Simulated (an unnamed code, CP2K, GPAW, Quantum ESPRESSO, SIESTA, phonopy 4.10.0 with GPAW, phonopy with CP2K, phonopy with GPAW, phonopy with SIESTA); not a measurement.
**Sb (Antimony): zone-centre modes from displaced atoms**

Aim: the zone-centre modes of Sb (Antimony) from the forces on displaced atoms, in more than one program.

Program: GPAW 26.7.0. Level of theory: DFT LDA, scalar-relativistic, plane waves, GPAW PAW setups (first level). Results are calculated unless marked as measured.

### Step 1. Starting point

Symmetry: R-3m, No. 166, trigonal system. The conventional cell has a = 4.308 Å, b = 4.308 Å, c = 11.274 Å, α = 90.00°, β = 90.00°, γ = 120.00°. Sb has 3 Sb at 2.91 Å nearest.

### Step 2. A probe with smearing

A cheap run with smearing and empty bands tells whether the crystal has a gap, which sets the smearing width and the k meshes later on.

This step: DFT LDA, scalar-relativistic, plane waves, PAW; PAW set soft_1 (unnamed code).

File input.yaml:

```yaml
crystal:
  lattice:
    - [2.1542, 1.24372795, 3.758]
    - [-2.1542, 1.24372795, 3.758]
    - [0.0, -2.4874559, 3.758]
  atoms:
    - { symbol: Sb, position: [0.23349, 0.23349, 0.23349] }
    - { symbol: Sb, position: [0.76651, 0.76651, 0.76651] }
kpoints:
  mp_grid: { grid: [6, 6, 6] }
hamiltonian:
  xc: lda
  pseudopotentials: { kind: paw, paw: { folder: soft_1 }, xc_functional: pbe }
scf:
  occupations: { method: gaussian, width: 0.1 }
output:
  forces: true
  stress: true
  eigenvalues: true
```

Command:

```
$ dft run input.yaml --threads 4 --pin off --max-ram 9216MiB --backend cpu --events-out ev --progress --plain --runs-dir out
```

Numbers of over 12 decimals in the logs are rounded to 6 here.

Output:

```text
Engine: dft, aarch64-unknown-linux-gnu
Pseudopotentials: kind: paw
Pseudopotential: Sb, paw, valence charge 15, recommended cutoff 420 eV (normal), soft_1/Sb.paw
Functional definition: SPW92
  exchange = slater_x
  correlation = pw_c
Crystal: 2 atoms, lattice volume = 60.411 Å³
Basis set: ecut = 420 eV, 1195 PW (Γ)
Bands: 19, of which v1, the nominal top of the filled ones, is band 15 counted from 1 (14 counted from 0)
Symmetry: 12 space group operations
Space group: R-3m (ITA 166), of the structure as read, at distance tolerance 3.9e-5 Å
k-points: 32 of 216
Non-local potential: Sb, projectors of the file, l = 0: 2, l = 1: 2, l = 2: 2, l = 3: 1
PAW form: soft (Blöchl's): semilocal exchange-correlation on the pseudo side does not see the compensation charge
PAW frozen core: Sb, regenerated for the run's functional, and the local potential with it (the file was generated under x = pbe(κ = 0.804, μ = 0.219515), c = pbe(β = 0.066725))
[...]
E_ewald      = -2934.870052
  E_core_change = 1.117622  (= ΣΔE_core)
  E_smearing   = -0.001760  (= −TS)
  E_closure    = -0.000000  (closes the sum)
  Σ components = -12671.777422   (vs F -12671.777422, Δ=0.00e0)
--- Forces (eV/Å), atoms counted from 1 ---
  atom   1  Sb    -0.00000000     0.00000000    -0.08004458
  atom   2  Sb    -0.00000000     0.00000000     0.08004458
  max |Σ_I F_I| component: 2.78e-17 eV/Å
--- Stress (GPa, compression-positive) ---
       -1.044777       0.000000       0.000000
        0.000000      -1.044777       0.000000
       -0.000000       0.000000      -1.241386
  P = ⅓ Tr σ = -1.1103 GPa (-11.103 kbar)
--- Band table (eV; the first three rows and the last of 32) ---
  k-point 0: bands = [... 11 lower, 4.9928, 7.9209, 8.1961, 8.1961, 12.0668, 12.6551, 12.6551, 15.1829]
  k-point 1: bands = [... 11 lower, 3.8715, 7.9676, 8.1354, 8.5833, 11.7543, 11.9395, 11.9960, 14.5854]
  k-point 2: bands = [... 11 lower, 1.8696, 8.0427, 8.0709, 9.1111, 10.6419, 10.7264, 10.9284, 15.6667]
  k-point 31: bands = [... 11 lower, 0.9223, 8.6926, 8.6926, 9.4547, 10.1095, 10.1095, 11.0366, 16.9731]
[key lines of the parts left out:]
SCF converged after 6 iterations
Free energy (F): -12671.777422 eV
Fermi energy:    9.983785 eV
```

Wall time 0.65 s (4 threads of Arm Neoverse V1, shared host); peak memory 0.31 GiB; 2 s of CPU time.

Worked out from the results:

* pressure: -1.110 GPa
* volume per atom: 30.21 Å³
* gap on the k-mesh: 0 eV

No gap opens on this mesh, so smearing is kept; the start stands at -1.1 GPa.

### Step 3. Relaxing the cell, Quantum ESPRESSO LDA

A level has its own equilibrium cell, which is sought here; levels that aren't relaxed below take the first one's cell. Plane waves with GBRV ultrasoft potentials: the basis doesn't move with the atoms and converges with the cutoff.

This step: DFT LDA, plane waves, GBRV ultrasoft pseudopotentials (Quantum ESPRESSO 7.5).

File relax.py:

```python
import os
import numpy as np
from ase.io import read, write
from ase.calculators.espresso import Espresso, EspressoProfile
from ase.constraints import FixSymmetry
from ase.optimize import BFGS
from ase.filters import FrechetCellFilter

def calculator(label):
    return Espresso(profile=EspressoProfile(command='mpirun -n 4 pw.x -nk 4', pseudo_dir=os.path.abspath('pseudo')), directory=label,
                    pseudopotentials={'Sb': 'Sb.upf'}, kpts=(12, 12, 12),
                    input_data=dict(ecutwfc=54.0, ecutrho=324.0, occupations='smearing', smearing='fd', degauss=0.00735, conv_thr=1e-10,
                                    mixing_beta=0.7, electron_maxstep=200, tprnfor=True, tstress=True))

atoms = read('POSCAR')
atoms.set_constraint(FixSymmetry(atoms, symprec=1e-3))
atoms.calc = calculator('relax')
opt = BFGS(FrechetCellFilter(atoms), trajectory='relax.traj')
if not opt.run(fmax=0.002, steps=80):
    raise RuntimeError('relaxation not converged')
print('cell', atoms.cell.cellpar().round(4), 'volume per atom', round(atoms.get_volume() / len(atoms), 4))
```

File POSCAR:

```
Sb
 1.0000000000000000
     2.1541999999999999    1.2437279500000000    3.7580000000000000
    -2.1541999999999999    1.2437279500000000    3.7580000000000000
     0.0000000000000000   -2.4874559000000001    3.7580000000000000
 Sb 
   2
Direct
  0.2334899999999999  0.2334900000000001  0.2334900000000000
  0.7665100000000000  0.7665100000000000  0.7665099999999999
```

Command:

```
$ python relax.py
```

Output:

```text

```

The run was cut off at its time limit.

The time allotted to this level ran out, so this level gives no phonons.

### Step 4. Atoms to rest in the given cell, GPAW LDA

The cell is kept, and the atoms are brought to rest at this level, so that the force constants belong to its own geometry. Plane waves don't move with the atoms and converge with the cutoff; the PAW setups add fixed atomic parts.

This step: DFT LDA, scalar-relativistic, plane waves, GPAW PAW setups (GPAW 26.7.0).

File relax.py:

```python
import os
import numpy as np
from ase.io import read, write
from gpaw import GPAW, PW, FermiDirac
from ase.constraints import FixSymmetry
from ase.optimize import BFGS

def calculator(label):
    return GPAW(mode=PW(600), xc='LDA', kpts={'size': (12, 12, 12), 'gamma': True}, occupations=FermiDirac(0.1),
                convergence={'forces': 1e-4, 'density': 1e-7}, maxiter=200, txt=label + '.txt')

atoms = read('POSCAR')
atoms.set_constraint(FixSymmetry(atoms, symprec=1e-3))
atoms.calc = calculator('relax')
opt = BFGS(atoms, trajectory='relax.traj')
if not opt.run(fmax=0.002, steps=80):
    raise RuntimeError('relaxation not converged')
print('cell', atoms.cell.cellpar().round(4), 'volume per atom', round(atoms.get_volume() / len(atoms), 4))
```

POSCAR is that of step 3.

Command:

```
$ mpirun -n 4 gpaw python relax.py
```

Output:

```text
[clock times left out]
Step          Energy          fmax
BFGS:    0      -10.221359        0.041917
BFGS:    1      -10.221405        0.036409
BFGS:    2      -10.221550        0.000322
cell [ 4.5067  4.5067  4.5067 57.1102 57.1102 57.1102] volume per atom 30.2057
cell [ 4.5067  4.5067  4.5067 57.1102 57.1102 57.1102] volume per atom 30.2057
cell [ 4.5067  4.5067  4.5067 57.1102 57.1102 57.1102] volume per atom 30.2057
cell [ 4.5067  4.5067  4.5067 57.1102 57.1102 57.1102] volume per atom 30.2057
```

Hardly anything moved in the relaxation; the energy changed by under 0.2 meV an atom.

The free energy falls by 0.1 meV an atom, and the optimiser's largest gradient ends at 3.2e-4 eV/Å.

### Step 5. Forces on displaced atoms, GPAW LDA

At the zone centre all cells move alike, so single atoms of the unit cell are moved, by 0.02 Å along the few directions that symmetry leaves unlike.

File forces.py:

```python
import os
import numpy as np
from ase.io import read, write
from gpaw import GPAW, PW, FermiDirac
from glob import glob
from ase.parallel import parprint, world

def calculator(label):
    return GPAW(mode=PW(600), xc='LDA', kpts={'size': (12, 12, 12), 'gamma': True}, occupations=FermiDirac(0.1),
                convergence={'forces': 1e-4, 'density': 1e-7}, maxiter=200, txt=label + '.txt')

forces = []
for name in sorted(glob('POSCAR-*')):
    atoms = read(name, format='vasp')
    atoms.calc = calculator(name.replace('POSCAR', 'disp'))
    forces.append(atoms.get_forces())
    parprint(name, 'energy', round(atoms.get_potential_energy(), 6), 'eV  largest force', round(float(abs(forces[-1]).max()), 5), 'eV/A', flush=True)
if world.rank == 0:
    np.save('forces.npy', np.array(forces))
```

File POSCAR:

```
Sb
 1.0000000000000000
     2.1541999856629865    1.2437279249441464    3.7580000055159144
    -2.1541999856629870    1.2437279249441469    3.7580000055159144
     0.0000000000000000   -2.4874558998882943    3.7579999889681774
 Sb 
   2
Direct
  0.2338942000000000  0.2338942000000000  0.2338942000000000
  0.7661058000000003  0.7661057999999999  0.7661058000000001
```

File displace.py:

```python
import phonopy
from phonopy.interface.calculator import read_crystal_structure, write_supercells_with_displacements

cell, info = read_crystal_structure('POSCAR', interface_mode='vasp')
ph = phonopy.Phonopy(cell, supercell_matrix=[1, 1, 1], primitive_matrix='P')
ph.generate_displacements(distance=0.02)
write_supercells_with_displacements('vasp', ph.supercell, ph.supercells_with_displacements)
ph.save('phonopy_disp.yaml')
print(len(ph.supercells_with_displacements), 'displaced supercells of', len(ph.supercell), 'atoms')
```

Command:

```
$ python displace.py
$ mpirun -n 4 gpaw python forces.py
```

Output:

```text
POSCAR-001 energy -10.215362 eV  largest force 0.07125 eV/A
POSCAR-002 energy -10.216009 eV  largest force 0.07834 eV/A
```

Worked out from the results:

```
net force left over, by displaced cell : 0, 1.00e-5 eV/Å
```

The largest force components lie between 0.071 and 0.078 eV/Å.

### Step 6. Force constants by phonopy, GPAW LDA

Forces over shifts give the constants, symmetry fills in the rest, and the drift of the forces is removed so that the acoustic modes vanish at Γ.

File phonons.py:

```python
import numpy as np
import phonopy

ph = phonopy.load('phonopy_disp.yaml', produce_fc=False, is_nac=False)
f = np.load('forces.npy')
ph.forces = f - f.mean(axis=1, keepdims=True)
ph.produce_force_constants()
ph.symmetrize_force_constants()
ph.run_qpoints([[0, 0, 0]])
print('THz', np.round(ph.qpoints.frequencies[0], 3))
ph.set_irreps([0, 0, 0], degeneracy_tolerance=0.05)
ph.show_irreps()
```

Command:

```
$ python phonons.py
```

Output:

```text
THz [-0.     0.     0.     2.947  2.947  4.243]

-------------------------------
  Irreducible representations
-------------------------------
q-point: [0. 0. 0.]
Point group: -3m
Point group at q-point: -3m

Original rotation matrices:

     1         2         3         4         5         6
 --------  --------  --------  --------  --------  --------
  1  0  0  -1  0  0   0  0  1   0  0 -1   0  1  0   0 -1  0
  0  1  0   0 -1  0   1  0  0  -1  0  0   0  0  1   0  0 -1
  0  0  1   0  0 -1   0  1  0   0 -1  0   1  0  0  -1  0  0

     7         8         9        10        11        12
 --------  --------  --------  --------  --------  --------
  0  0 -1   0  0  1   0 -1  0   0  1  0  -1  0  0   1  0  0
  0 -1  0   0  1  0  -1  0  0   1  0  0   0  0 -1   0  0  1
 -1  0  0   1  0  0   0  0 -1   0  0  1   0 -1  0   0  1  0

Transformation matrix:

 0.667 -0.333 -0.333
 0.333  0.333 -0.667
 0.333  0.333  0.333

Rotation matrices after transformation matrix:

     E         i        C3        S6        C3        S6
 --------  --------  --------  --------  --------  --------
  1  0  0  -1  0  0   0 -1  0   0  1  0  -1  1  0   1 -1  0
  0  1  0   0 -1  0   1 -1  0  -1  1  0  -1  0  0   1  0  0
  0  0  1   0  0 -1   0  0  1   0  0 -1   0  0  1   0  0 -1

    C2'       sgd       C2'       sgd       C2'       sgd
 --------  --------  --------  --------  --------  --------
  0  1  0   0 -1  0   1 -1  0  -1  1  0  -1  0  0   1  0  0
  1  0  0  -1  0  0   0 -1  0   0  1  0  -1  1  0   1 -1  0
  0  0 -1   0  0  1   0  0 -1   0  0  1   0  0 -1   0  0  1

Character table:

  1 (  -0.000): Not found. Try adjusting tolerance value in IRREPS.
    ( 3,   0.0) ( 3, 180.0) ( 0,   0.0) ( 0,   0.0) ( 0,   0.0) ( 0,   0.0)
    ( 1, 180.0) ( 1,   0.0) ( 1, 180.0) ( 1,   0.0) ( 1, 180.0) ( 1,   0.0)

  4 (   2.947): Eg
    ( 2,   0.0) ( 2,   0.0) ( 1, 180.0) ( 1, 180.0) ( 1, 180.0) ( 1, 180.0)
    ( 0,   0.0) ( 0,   0.0) ( 0,   0.0) ( 0,   0.0) ( 0,   0.0) ( 0,   0.0)

  6 (   4.243): A1g
    ( 1,   0.0) ( 1,   0.0) ( 1,   0.0) ( 1,   0.0) ( 1,   0.0) ( 1,   0.0)
    ( 1,   0.0) ( 1,   0.0) ( 1,   0.0) ( 1,   0.0) ( 1,   0.0) ( 1,   0.0)
```

Numbers from this step:

* highest optical zone-centre mode (no LO-TO term): 141.5 cm⁻¹
* lowest optical zone-centre mode: 98.3 cm⁻¹

No LO-TO term; unit eigenvectors of the mass-weighted matrix. Modes at Γ:

```
mode  frequency (cm⁻¹)
   1               0.0
   2               0.0
   3               0.0
   4              98.3
   5              98.3
   6             141.5
```

Displacements in mode 4 (98.3 cm⁻¹), the largest set to 1:
```
Sb1  0.00 -1.00  0.00
Sb2  0.00  1.00  0.00
```

Displacements in mode 6 (141.5 cm⁻¹), the largest set to 1:
```
Sb1  0.00  0.00  1.00
Sb2  0.00  0.00 -1.00
```

The lowest optical mode at Γ lies at 98 cm⁻¹.

### Step 7. Atoms to rest in the given cell, SIESTA LDA DZP

The cell is kept, and the atoms are brought to rest at this level, so that the force constants belong to its own geometry. Strictly confined atomic orbitals (DZP) keep the basis small; forces then carry an error of the basis and a ripple from the real-space grid.

This step: DFT LDA, numerical atomic orbitals (DZP), PseudoDojo norm-conserving pseudopotentials converted to PSML (SIESTA 5.4.2).

File relax.py:

```python
import os
import numpy as np
from ase.io import read, write
from ase.units import Rydberg
from ase.calculators.siesta import Siesta
from ase.calculators.siesta.parameters import Species
from ase.constraints import FixSymmetry
from ase.optimize import BFGS

def calculator(label):
    return Siesta(label='siesta', directory=label, command='mpirun -n 4 siesta < PREFIX.fdf > PREFIX.out', xc='PW92', basis_set='DZP',
                  energy_shift=0.02 * Rydberg, mesh_cutoff=800 * Rydberg, spin='non-polarized', pseudo_path=os.path.abspath('pseudo'), symlink_pseudos=True,
                  species=[Species(symbol=e, basis_set='DZP', pseudopotential=e + '.psml') for e in ['Sb']],
                  fdf_arguments={'kgrid.MonkhorstPack': ['12 0 0 0.0', '0 12 0 0.0', '0 0 12 0.0'], 'SCF.DM.Tolerance': 1e-6, 'MaxSCFIterations': 200, 'SCF.MustConverge': True,
                                 'ElectronicTemperature': '0.1 eV', 'SCF.Mixer.Weight': 0.2, 'SCF.Mixer.History': 8, 'Diag.ParallelOverK': True,
                                 'Grid.CellSampling': ['0.5 0.5 0.0', '0.5 0.0 0.5', '0.0 0.5 0.5']})

atoms = read('POSCAR')
atoms.set_constraint(FixSymmetry(atoms, symprec=1e-3))
atoms.calc = calculator('relax')
opt = BFGS(atoms, trajectory='relax.traj')
if not opt.run(fmax=0.002, steps=80):
    raise RuntimeError('relaxation not converged')
print('cell', atoms.cell.cellpar().round(4), 'volume per atom', round(atoms.get_volume() / len(atoms), 4))
```

POSCAR is that of step 5.

Command:

```
$ python relax.py
```

Output:

```text
[clock times left out]
Step          Energy          fmax
BFGS:    0    -4934.517634        0.460138
BFGS:    1    -4934.523210        0.388698
BFGS:    2    -4934.538423        0.055870
BFGS:    3    -4934.538829        0.012050
BFGS:    4    -4934.538850        0.000356
cell [ 4.5067  4.5067  4.5067 57.1102 57.1102 57.1102] volume per atom 30.2057
```

Step by step:

```
step  energy less that of the first step (eV)  largest force (eV/Å)
   1                                   0.0000                0.4601
   2                                  -0.0056                0.3887
   3                                  -0.0208                0.0559
   4                                  -0.0212                0.0120
   5                                  -0.0212                0.0004
```

The atoms that moved most (Å):

```
atom     dx     dy      dz  length
 Sb1  0.000  0.000   0.050   0.050
 Sb2  0.000  0.000  -0.050   0.050
```

Final coordinates:

```xyz
2
Lattice="2.1542 1.2437 3.7580 -2.1542 1.2437 3.7580 0.0000 -2.4875 3.7580" Properties=species:S:1:pos:R:3 pbc="T T T"
Sb    0.0000    0.0000    2.6869
Sb    0.0000    0.0000    8.5871
```

The free energy falls by 10.6 meV an atom, and the optimiser's largest gradient ends at 3.6e-4 eV/Å.

### Step 8. Forces on displaced atoms, SIESTA LDA DZP

File forces.py:

```python
import os
import numpy as np
from ase.io import read, write
from ase.units import Rydberg
from ase.calculators.siesta import Siesta
from ase.calculators.siesta.parameters import Species
from glob import glob

def calculator(label):
    return Siesta(label='siesta', directory=label, command='mpirun -n 4 siesta < PREFIX.fdf > PREFIX.out', xc='PW92', basis_set='DZP',
                  energy_shift=0.02 * Rydberg, mesh_cutoff=800 * Rydberg, spin='non-polarized', pseudo_path=os.path.abspath('pseudo'), symlink_pseudos=True,
                  species=[Species(symbol=e, basis_set='DZP', pseudopotential=e + '.psml') for e in ['Sb']],
                  fdf_arguments={'kgrid.MonkhorstPack': ['12 0 0 0.0', '0 12 0 0.0', '0 0 12 0.0'], 'SCF.DM.Tolerance': 1e-6, 'MaxSCFIterations': 200, 'SCF.MustConverge': True,
                                 'ElectronicTemperature': '0.1 eV', 'SCF.Mixer.Weight': 0.2, 'SCF.Mixer.History': 8, 'Diag.ParallelOverK': True,
                                 'Grid.CellSampling': ['0.5 0.5 0.0', '0.5 0.0 0.5', '0.0 0.5 0.5']})

forces = []
for name in sorted(glob('POSCAR-*')):
    atoms = read(name, format='vasp')
    atoms.calc = calculator(name.replace('POSCAR', 'disp'))
    forces.append(atoms.get_forces())
    print(name, 'energy', round(atoms.get_potential_energy(), 6), 'eV  largest force', round(float(abs(forces[-1]).max()), 5), 'eV/A', flush=True)
np.save('forces.npy', np.array(forces))
```

POSCAR: that of step 7 with these lines changed.

```diff
@@ -8,3 +8,3 @@
 Direct
-  0.2338942000000000  0.2338942000000000  0.2338942000000000
-  0.7661058000000003  0.7661057999999999  0.7661058000000001
+  0.2383286000000001  0.2383286000000000  0.2383286000000000
+  0.7616714000000000  0.7616714000000000  0.7616714000000001
```

displace.py is that of step 5.

Command:

```
$ python displace.py
$ python forces.py
```

Output:

```text
POSCAR-001 energy -4934.52037 eV  largest force 0.05612 eV/A
POSCAR-002 energy -4934.523011 eV  largest force 0.06349 eV/A
```

Worked out from the results:

```
net force left over, by displaced cell : 0.00221, 0.00183 eV/Å
```

The largest force components lie between 0.056 and 0.063 eV/Å.

(Continued in part 2 of 2.)

[Host names and launcher messages were left out of these logs when they were recorded.]

[Logs are printed without paths, hosts, clocks, repeated set-up lines and the standing remarks that a program may print on its own settings, such as how far it seeks lower states.]

[Hosts, paths, dates, database ids (printed as entryN), source tags and the programs' standing remarks are cut or masked in the printed files.]
